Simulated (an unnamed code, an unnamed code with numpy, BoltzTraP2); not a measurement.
## CdCl2: electron mobility, acoustic against temperature, fitted and tested on a withheld row

The database entry behind the starting cell has ideal inner coordinates that were not refined, so it need not match the best structure at ambient conditions.

System: CdCl2, 1 Cd and 2 Cl in the cell, space group R-3m. Cell as run: a = 6.629, b = 6.629, c = 6.629 Å, angles 33.5, 33.5, 33.5°, 3 atoms. From the study “CdCl2: polar coupling, polarons and model mobilities”.

Method: DFT PBEsol, scalar-relativistic, plane waves, PAW (unnamed code). Settings shared by all rows: cutoff 420 eV. The relaxation-time mobilities include in-scattering, computed again from the inputs after a first pass without it. The continuum model cannot tell whether a carrier traps itself on a few atoms, as holes do in many halides and oxides. Two models stand side by side: the polaron model dresses the carrier and counts polar modes alone, while the relaxation-time model keeps the bare mass and adds acoustic and impurity scattering, so their mobilities need not agree. Hellwarth's formula also reads low where kT is well under the phonon energy, by about 3kT/2ħω. These are closed-form models on parabolic, isotropic bands, good for trends.

Models at n = N_ionised = 1e16 cm^-3; no intervalley or optical deformation scattering.

Results; the value marked ? is withheld:

| temperature (K) | electron mobility, acoustic (cm²/Vs) |
| --- | --- |
| 100 | 36600 |
| 150 | 19900 |
| 200 | 13000 |
| 300 | 7060 |
| 400 | 4580 |
| 500 | ? |
| 700 | 1980 |

Q: Choose a law, fit it, and give the withheld electron mobility, acoustic (temperature = 500 K).

**Law.** Phonon-limited mobilities often follow a power of the temperature over a limited range, a straight line of ln μ against ln T. Only rows from 200 K up are used. In symbols, ln μ = c0 + c1 ln T, with electron mobility, acoustic in cm²/Vs.

**Fit.** Least squares on 4 rows: the means are 5.88617 for ln T and 8.58882 for ln μ; the sums about the means are Sxx = 0.832076 and Sxy = -1.24979. So c1 = Sxy/Sxx = -1.502 and c0 = 8.58882 − c1 × 5.88617 = 17.43.

| temperature (K) | ln T | ln μ | computed | fit | computed − fit |
| --- | --- | --- | --- | --- | --- |
| 200 | 5.2983 | 9.4727 | 13000 | 12990.2 | 9.8 |
| 300 | 5.7038 | 8.8622 | 7060 | 7064.9 | -4.9 |
| 400 | 5.9915 | 8.4295 | 4580 | 4586.0 | -6.0 |
| 700 | 6.5511 | 7.5909 | 1980 | 1978.8 | 1.2 |

The exponent is c1 = -1.5, so μ goes as T^-1.5 over this range. This recovers the T^(−3/2) law that the deformation-potential formula has built in.

**Prediction.** At temperature = 500 K, ln T = 6.2146, the fit gives ln μ = 8.0957, so the law predicts 3280.2 cm²/Vs. The computed value is 3280 cm²/Vs, within one unit of its last digit of the prediction. The row lies between fitted rows, so this is an interpolation.

Measured cost of this study's runs, whether or not they are used above (PBEsol, CdCl2, 3 atoms), all on 2 threads of Intel Xeon Platinum 8259CL at 2.50GHz (Skylake/Cascade Lake), shared host:

| program | run | k-mesh | cutoff | dense mesh | runs | wall time |
| --- | --- | --- | --- | --- | --- | --- |
| unnamed code | SCF | 6×6×6 | 420 eV | – | 1 | 1.7 s |
| unnamed code | cell relaxation | 9×9×9 | 420 eV | – | 2 | 28 to 29 s each |
| unnamed code | SCF, dense-mesh levels and bands, from a saved state | 9×9×9 | 420 eV | 18×18×18 | 1 | 19 s |
| unnamed code | SCF and states at listed k-points, from a saved state | 9×9×9 | 420 eV | – | 1 | 7.4 s |
| BoltzTraP2 | BoltzTraP2 interpolation and integration | – | – | 18×18×18 | 1 | 12 s |
| unnamed code | relaxation of atoms and states at listed k-points | 6×6×6 | 420 eV | – | 6 | 6.5 to 13 s each |
| unnamed code | DFPT phonons | 9×9×9 | 420 eV | – | 1 | 4.7 min |

[Hosts, paths, dates, database ids (printed as entryN), source tags and the programs' standing remarks are cut or masked in the printed files.]
